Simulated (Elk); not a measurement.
# How PbI2 absorbs and reflects light

Aim: the dielectric function of PbI2, and the optical constants that follow from it.

Main program and level: Elk 11.2.3 (patched build); DFT, LDA, all-electron APW+lo, Dirac cores, scalar-relativistic bands, independent-particle optical response without local fields.

## 1. The starting structure

It takes space group P-3m1 (No. 164, trigonal). The conventional cell has a = 4.555 Å, b = 4.555 Å, c = 6.977 Å, α = 90.00°, β = 90.00°, γ = 120.00°. Nearest to Pb lie 6 I at 3.21 Å. Nearest to I lie 3 Pb at 3.21 Å. Farther neighbours and most contacts between anions are not listed.

## 2. Ground state

First the ground state: is it a metal or has it a gap?

This step: DFT, LDA, all-electron APW+lo, Dirac cores, scalar-relativistic bands, ground state (Elk 11.2.3 (patched build)).

File elk.in:

```
tasks
  0
  120

xctype
  3

nempty
  9

lorbcnd
  .true.

rgkmax
  7.0

swidth
  0.0018375

maxscl
  100

epsengy
  1e-05

sppath
  './'

avec
  8.607702497629 0.000000000000 0.000000000000
  -4.303851248814 7.454489031165 0.000000000000
  0.000000000000 0.000000000000 13.184619171514

atoms
  2
  'Pb.in'
  1
  0.000000000000 0.000000000000 0.000000000000   0.000 0.000 0.000
  'I.in'
  2
  0.666666666667 0.333333333333 0.735000000000   0.000 0.000 0.000
  0.333333333333 0.666666666667 0.265000000000   0.000 0.000 0.000

ngridk
  9 9 4
```

The run is started by

```console
> OMP_NUM_THREADS=4 elk
```

Numbers of over 12 decimals in the logs are rounded to 6 here.

The program printed:

```text
┌─────────────────────────┐
│ Elk code version 11.2.3 │
└─────────────────────────┘

All units are atomic (Hartree, Bohr, etc.)

┌─────────────────────────────────────────────────┐
│ Ground-state run starting from atomic densities │
└─────────────────────────────────────────────────┘

Lattice vectors :
   8.607702498       0.000000000       0.000000000
  -4.303851249       7.454489031       0.000000000
   0.000000000       0.000000000       13.18461917

Reciprocal lattice vectors :
  0.7299491716      0.4214363507      -0.000000000
   0.000000000      0.8428727014       0.000000000
   0.000000000      -0.000000000      0.4765541746

Unit cell volume      :    846.0045882
Brillouin zone volume :   0.2932019718

Muffin-tin inner radius fraction :   0.1000000000E-01

Nuclei treated as point charges

Species : 1 (Pb)
 parameters loaded from : Pb.in
 name : lead
 nuclear charge    :   -82.00000000
 electronic charge :    82.00000000
 atomic mass :    377702.4943
 muffin-tin radius :    2.800000000
 number of radial points in muffin-tin :    697
 inner part over the whole radius :   0.9993555083E-02
 number on inner part of muffin-tin    :    501
 approximate nuclear radius :   0.1047603524E-03
 number of mesh points to nuclear radius :    263
 atomic positions (lattice), magnetic fields (Cartesian) :
  1 :   0.00000000  0.00000000  0.00000000    0.00000000  0.00000000  0.00000000

Species : 2 (I)
 parameters loaded from : I.in
 name : iodine
 nuclear charge    :   -53.00000000
 electronic charge :    53.00000000
 atomic mass :    231332.6972
 muffin-tin radius :    2.600000000
 number of radial points in muffin-tin :    597
 inner part over the whole radius :   0.9964907323E-02
 number on inner part of muffin-tin    :    426
 approximate nuclear radius :   0.9002358621E-04
 number of mesh points to nuclear radius :    216
 atomic positions (lattice), magnetic fields (Cartesian) :
  1 :  -0.33333333  0.33333333 -0.26500000    0.00000000  0.00000000  0.00000000
  2 :   0.33333333 -0.33333333  0.26500000    0.00000000  0.00000000  0.00000000

Total number of atoms per unit cell :    3
Total muffin-tin volume :    239.1966759
 ratio of muffin-tin to unit cell volume :   0.2827368541

Spin treatment :
 spin-unpolarised

Number of Bravais lattice symmetries :   24
Number of crystal symmetries         :   12
Crystal has inversion symmetry
Real symmetric eigensolver will be used

k-point grid :      9     9     4
k-point offset :    0.000000000       0.000000000       0.000000000
k-point set is reduced with full crystal symmetry group
Total number of k-points :       43

Muffin-tin radius times maximum |G+k| :    7.000000000
 using average radius
Maximum |G+k| for APW functions       :    2.625000000
Maximum (1/2)|G+k|²                   :    3.445312500
Maximum |G| for potential and density :    12.00000000
Constant for pseudocharge density :    8
 order of it for each species :   15  15
 order of it for pair densities of each species (exact exchange by exxq0 0: 15) :   11   9
Radial integration step length :    1

G-vector grid sizes :     35    35    54
Number of G-vectors :    24687

Maximum angular momentum used for
 APW functions            :    8
 outer part of muffin-tin :    6
 inner part of muffin-tin :    2

Total nuclear charge    :   -188.0000000
Total core charge       :    140.0000000
Total valence charge    :    48.00000000
Total excess charge     :    0.000000000
Total electronic charge :    188.0000000

Effective Wigner radius, rₛ :    1.024177946

Number of empty states         :     27
Total number of valence states :     52
Total number of core states    :    140

Conduction state local-orbitals added automatically
Third-order local-orbitals added for an l without core states : F
Total number of local-orbitals :    192

Exchange-correlation functional :      3     0     0
 Perdew-Wang/Ceperley-Alder, Phys. Rev. B 45, 13244 (1992)
 gradient requirement :    0
 local density approximation (LDA)

Smearing type :    3
 Fermi-Dirac
Smearing width :   0.1837500000E-02
Effective electronic temperature (K) :    580.2366081

Mixing type :    3
 Broyden mixing, J. Phys. A: Math. Gen. 17, L317 (1984)

Kohn-Sham potential initialised from atomic data

┌──────────────────────────────┐
│ Self-consistent loop started │
└──────────────────────────────┘

┌─────────────────┐
│ Loop number : 1 │
└─────────────────┘

Energies :
 Fermi                       :    -0.30055513940299E-03
 sum of occupied eigenvalues :     -21636.962762045
 electron kinetic            :      39422.615432968
 core electron kinetic       :      38911.320465972
 Coulomb                     :     -73836.724590257
 Coulomb potential           :     -60078.432062932
 nuclear-nuclear             :     -2458.6417778960
 electron-nuclear            :     -82713.455261613
 Hartree                     :      11335.372449252
 Madelung                    :     -43797.508558791
 xc potential                :     -981.14613208129
 exchange                    :     -711.75550495024
 correlation                 :     -18.823057348110
 electron entropic           :    -0.41482248509905E-11
 total energy                :     -35144.687719587

Density of states at Fermi energy :   0.5450755832E-07
 (states/Hartree/unit cell)

Estimated indirect band gap :   0.8631938378E-01
 from k-point 32 to k-point 32
Estimated direct band gap   :   0.8631938378E-01
 at k-point 32

Charges :
 core                        :    140.0000000
 valence                     :    48.00000000
 interstitial                :    5.938138071
 muffin-tins (core leakage)
  species : 1 (Pb)
   atom 1                    :    80.02049367     (  0.1228568451E-02)
  species : 2 (I)
   atom 1                    :    51.02068413     (  0.2005645147E-03)
   atom 2                    :    51.02068413     (  0.2005645147E-03)
 total in muffin-tins        :    182.0618619
 total calculated charge     :    187.9980354
 total charge                :    188.0000000
 error                       :   0.1964579398E-02

┌─────────────────┐
│ Loop number : 2 │
└─────────────────┘

Energies :
 Fermi                       :     0.65198701660155E-03
 sum of occupied eigenvalues :     -21636.854723286
 electron kinetic            :      39422.192619101
 core electron kinetic       :      38911.013205158
 Coulomb                     :     -73836.751071484
 Coulomb potential           :     -60078.359484253
 nuclear-nuclear             :     -2458.6417778960
 electron-nuclear            :     -82713.579598991
 Hartree                     :      11335.470305403
 Madelung                    :     -43797.571329358
 xc potential                :     -980.68785813372
 exchange                    :     -711.75574050935
 correlation                 :     -18.823033311645
 electron entropic           :    -0.41510750827458E-11
 total energy                :     -35145.137226205

Density of states at Fermi energy :   0.5451620024E-07
 (states/Hartree/unit cell)

Estimated indirect band gap :   0.8606925951E-01
 from k-point 32 to k-point 32
Estimated direct band gap   :   0.8606925951E-01
 at k-point 32

Charges :
 core                        :    140.0000000
 valence                     :    48.00000000
 interstitial                :    5.940001473
 muffin-tins (core leakage)
  species : 1 (Pb)
   atom 1                    :    80.02411925     (  0.1227512251E-02)
  species : 2 (I)
   atom 1                    :    51.01793964     (  0.2005740744E-03)
   atom 2                    :    51.01793964     (  0.2005740744E-03)
 total in muffin-tins        :    182.0599985
 total calculated charge     :    187.9980366
 total charge                :    188.0000000
 error                       :   0.1963391936E-02

RMS change in Kohn-Sham potential (target) :   0.8592046559E-01 (  0.1000000000E-05)
Absolute change in total energy (target)   :   0.4495066174     (  0.1000000000E-04)

[... 13 loops left out ...]

┌──────────────────┐
│ Loop number : 16 │
└──────────────────┘

Energies :
 Fermi                       :     0.103773
 sum of occupied eigenvalues :     -21620.933164601
 electron kinetic            :      39424.660612982
 core electron kinetic       :      38912.466567821
 Coulomb                     :     -73838.109213129
 Coulomb potential           :     -60076.040953624
 nuclear-nuclear             :     -2458.6417778960
 electron-nuclear            :     -82718.581998203
 Hartree                     :      11339.114562970
 Madelung                    :     -43800.088736317
 xc potential                :     -969.55282395964
 exchange                    :     -711.77766630201
 correlation                 :     -18.822424242753
 electron entropic           :    -0.45610755017612E-11
 total energy                :     -35144.048690691

Density of states at Fermi energy :   0.5934450906E-07
 (states/Hartree/unit cell)

Estimated indirect band gap :   0.7472535771E-01
 from k-point 32 to k-point 32
Estimated direct band gap   :   0.7472535771E-01
 at k-point 32

Charges :
 core                        :    140.0000000
 valence                     :    48.00000000
 interstitial                :    6.006440325
 muffin-tins (core leakage)
  species : 1 (Pb)
   atom 1                    :    80.17858846     (  0.1177672582E-02)
  species : 2 (I)
   atom 1                    :    50.90748561     (  0.1975002532E-03)
   atom 2                    :    50.90748561     (  0.1975002532E-03)
 total in muffin-tins        :    181.9935597
 total calculated charge     :    187.9981042
 total charge                :    188.0000000
 error                       :   0.1895770305E-02

RMS change in Kohn-Sham potential (target) :   0.1953014260E-07 (  0.1000000000E-05)
Absolute change in total energy (target)   :   0.6557471352E-05 (  0.1000000000E-04)

Convergence targets achieved

┌──────────────────┐
│ Loop number : 17 │
└──────────────────┘

Energies :
 Fermi                       :     0.103773
 sum of occupied eigenvalues :     -21620.933168135
 electron kinetic            :      39424.660609726
 core electron kinetic       :      38912.466565470
 Coulomb                     :     -73838.109212342
 Coulomb potential           :     -60076.040952894
 nuclear-nuclear             :     -2458.6417778960
 electron-nuclear            :     -82718.581997393
 Hartree                     :      11339.114562947
 Madelung                    :     -43800.088735895
 xc potential                :     -969.55282496672
 exchange                    :     -711.77766628768
 correlation                 :     -18.822424242987
 electron entropic           :    -0.45610762952891E-11
 total energy                :     -35144.048693147

Density of states at Fermi energy :   0.5934450846E-07
 (states/Hartree/unit cell)

Estimated indirect band gap :   0.7472536071E-01
 from k-point 32 to k-point 32
Estimated direct band gap   :   0.7472536071E-01
 at k-point 32

Charges :
 core                        :    140.0000000
 valence                     :    48.00000000
 interstitial                :    6.006440306
 muffin-tins (core leakage)
  species : 1 (Pb)
   atom 1                    :    80.17858847     (  0.1177672582E-02)
  species : 2 (I)
   atom 1                    :    50.90748561     (  0.1975002544E-03)
   atom 2                    :    50.90748561     (  0.1975002544E-03)
 total in muffin-tins        :    181.9935597
 total calculated charge     :    187.9981042
 total charge                :    188.0000000
 error                       :   0.1895770302E-02

┌──────────────────────────────┐
│ Self-consistent loop stopped │
└──────────────────────────────┘

Warning : core states of species 1 leak from the muffin-tin :   0.1177672582E-02

Warning : core states of species 2 leak from the muffin-tin :   0.1975002544E-03

Wrote STATE.OUT
```

Wall time 15 s (4 threads of Arm Neoverse V2, shared host); peak memory 0.16 GiB.

This step gave:

```
total energy           : -35144 Ha
Fermi energy           : 2.824 eV
DOS at the Fermi level : 2.18e-9 states/eV/cell
gap on the k-mesh      : 2.033 eV
direct gap on the mesh : 2.033 eV
```

There is a gap, 2.03 eV on this mesh (points off the mesh can give less), so no carriers' term is needed.

## 3. Independent particles

The spectrum is a sum over vertical transitions between filled and empty bands at the fixed density, so many empty bands are needed.

This step: DFT, LDA, all-electron APW+lo, Dirac cores, scalar-relativistic bands, independent-particle optical response without local fields (Elk 11.2.3 (patched build)).

Changes to elk.in since step 2:

```diff
@@ -1,4 +1,7 @@
 tasks
-  0
-  120
+  121
+
+optcomp
+  1 1
+  3 3
 
@@ -17,9 +20,7 @@
 swidth
-  0.0018375
+  0.0055124
 
-maxscl
-  100
-
-epsengy
-  1e-05
+wplot
+  400 100 0
+  0.0 0.58799
```

The run is started by

```console
> OMP_NUM_THREADS=4 elk
```

The program printed:

```text
┌─────────────────────────────────┐
│ Elk code version 11.2.3 started │
└─────────────────────────────────┘

┌────────────────────┐
│ Current task : 121 │
└────────────────────┘

Info(dielectric):
 dielectric tensor written to EPSILON_ij.OUT
 optical conductivity written to SIGMA_ij.OUT
 for components
  i = 1, j = 1
  i = 3, j = 3

┌──────────────────┐
│ Elk code stopped │
└──────────────────┘
```

The job ended after 1.5 s (4 threads; peak memory 0.05 GiB; 6.4 s of CPU time).

This step gave:

```
electronic dielectric constant ε∞, mean over x, y and z (by symmetry where fewer were run) : 7.497
```

Sum at mesh points, not converged in k; values under the direct gap are tails of Lorentzian lines. The Im ε by photon energy; read off at these points:

```
photon energy (eV)   E ∥ x   E ∥ z
              0.00       0       0
              0.50  0.0613  0.0528
              1.00   0.138   0.119
              1.50   0.260   0.226
              2.00   0.521   0.546
              2.50    1.67    1.77
              3.00    7.23    4.41
              3.50    15.5    11.0
              4.00    17.6    15.6
              4.08    17.9    17.4
              4.24    14.9    19.3
              4.50    9.31    13.2
              5.00    5.60    7.42
              5.50    3.06    3.20
              6.00    2.11    1.74
              6.50    2.28    1.19
              7.00    2.56    1.72
              7.50    5.18    3.93
              8.00    3.31    4.43
              8.50    2.89    3.83
              9.00    2.64    3.31
              9.50    2.18    3.12
             10.00    2.26    2.49
             10.50    2.14    2.27
             11.00    2.00    1.82
             11.50    1.73    1.54
             12.00    1.25    1.12
             12.50   0.853   0.809
             13.00   0.647   0.616
             13.50   0.629   0.625
             14.00   0.561   0.489
             14.50   0.545   0.568
             15.00   0.592   0.542
             15.50   0.684   0.506
```

Sum at mesh points, not converged in k. Table of reflectivity at normal incidence by photon energy; read off at these points:

```
photon energy (eV)  E ∥ x (%)  E ∥ z (%)
              0.00       22.0       20.9
              0.50       22.2       21.1
              1.00       23.0       21.8
              1.50       24.4       23.1
              2.00       26.9       25.3
              2.50       31.4       28.9
              3.00       38.7       34.0
              3.50       44.1       39.9
              4.00       48.8       44.3
              4.28       55.2       52.5
              4.50       52.0       52.8
              5.00       52.4       55.5
              5.36       49.1       59.9
              5.50       44.8       56.0
              6.00       29.2       49.1
              6.50       18.0       16.3
              7.00       13.7       8.74
              7.50       29.3       20.3
              7.76       32.5       22.0
              8.00       30.8       25.4
              8.50       28.6       28.8
              9.00       27.8       28.7
              9.50       26.7       28.6
             10.00       24.8       32.1
             10.50       24.5       32.9
             11.00       30.4       35.4
             11.50       33.6       35.8
             12.00       39.1       44.6
             12.12       41.4       46.2
             12.16       41.7       46.0
             12.50       40.2       42.5
             13.00       35.0       38.4
             13.50       29.8       31.2
             14.00       22.1       27.4
             14.50       18.1       19.4
             15.00       13.9       17.0
             15.50       15.1       18.2
```

The loss function −Im 1/ε at q → 0 has structure finer than the step of the table below, so its rows give means over 0.5 eV, whole bins alone (the curve runs from 0 to 16.0 eV). Peaks (eV: height): E ∥ x 6.12: 0.476, 14.48: 1.83; E ∥ z 6.52: 0.840.

Sum at mesh points, not converged in k; values under the direct gap are tails of Lorentzian lines. Table of loss function −Im 1/ε at q → 0 by energy loss; means over each step:

```
energy loss (eV)    E ∥ x    E ∥ z
             0.5  0.00103   1.0e-3
             1.0  0.00213  0.00208
             1.5  0.00346  0.00347
             2.0  0.00537  0.00627
             2.5   0.0107   0.0134
             3.0   0.0234   0.0224
             3.5   0.0461   0.0376
             4.0   0.0564   0.0494
             4.5   0.0879   0.0688
             5.0    0.124   0.0935
             5.5    0.221    0.146
             6.0    0.402    0.305
             6.5    0.408    0.695
             7.0    0.274    0.304
             7.5    0.199    0.206
             8.0    0.281    0.221
             8.5    0.330    0.263
             9.0    0.367    0.307
             9.5    0.436    0.320
            10.0    0.434    0.349
            10.5    0.436    0.370
            11.0    0.433    0.412
            11.5    0.463    0.466
            12.0    0.524    0.488
            12.5    0.712    0.700
            13.0     1.09     1.05
            13.5     1.38     1.33
            14.0     1.74     1.83
            14.5     1.78     1.79
            15.0     1.62     1.82
            15.5     1.46     1.91
```

Optical constants at common wavelengths, from n + ik = √ε:

```
wavelength (nm)   n x    k x  R (%) x   1/α x   n z    k z  R (%) z   1/α z
           1550  2.81  0.019     22.6  6.7 µm  2.73  0.016     21.5  7.5 µm
            800  2.97  0.047     24.6  1.4 µm  2.86  0.042     23.3  1.5 µm
            633  3.13  0.078     26.6  646 nm  3.01  0.083     25.1  606 nm
            405  4.09  1.029     39.3   31 nm  3.69  0.692     34.4   47 nm
            365  3.97  2.002     44.7   15 nm  3.91  1.158     38.5   25 nm
            248  1.22  2.303     52.4  8.6 nm  1.42  2.624     55.5  7.5 nm
            193  1.16  1.050     19.6   15 nm  0.72  0.853     21.7   18 nm
```

Below the direct gap, k and the depth come from the tails of the Lorentzian lines, not from transitions.

## 4. Outcome

* electronic dielectric constant ε∞, mean over x, y and z (by symmetry where fewer were run) (independent particles): 7.50

At this level (LDA, independent particles) PbI2 has a mean ε∞ = 7.50 and n = 2.81 at 1550 nm (E ∥ x). On the mesh the gap is 2.03 eV and the least direct gap 2.03 eV. The static values by axis are 7.64 (x), 7.20 (z). Excitons and phonon-assisted transitions are missing, and so are local fields; LDA gaps are as a rule too small, which pulls the onset down and ε∞ up, while the missing spin-orbit coupling works the other way with such heavy atoms. Spin-orbit coupling is left out although heavy atoms are present. The sum runs over mesh points 0.23 Å⁻¹ apart with no interpolation, so peaks are partly noise of the mesh and static values carry its error. Besides steps told in other documents, this task had 2 steps that ran out of time; those not told in a step above aren't shown.

[Machine, clock and banner lines and Python warnings are left out of the logs.]

[Logs are printed without paths, hosts, clocks, repeated set-up lines and the standing remarks that a program may print on its own settings, such as how far it seeks lower states.]

[Hosts, paths, dates, database ids (printed as entryN), source tags and the programs' standing remarks are cut or masked in the printed files.]
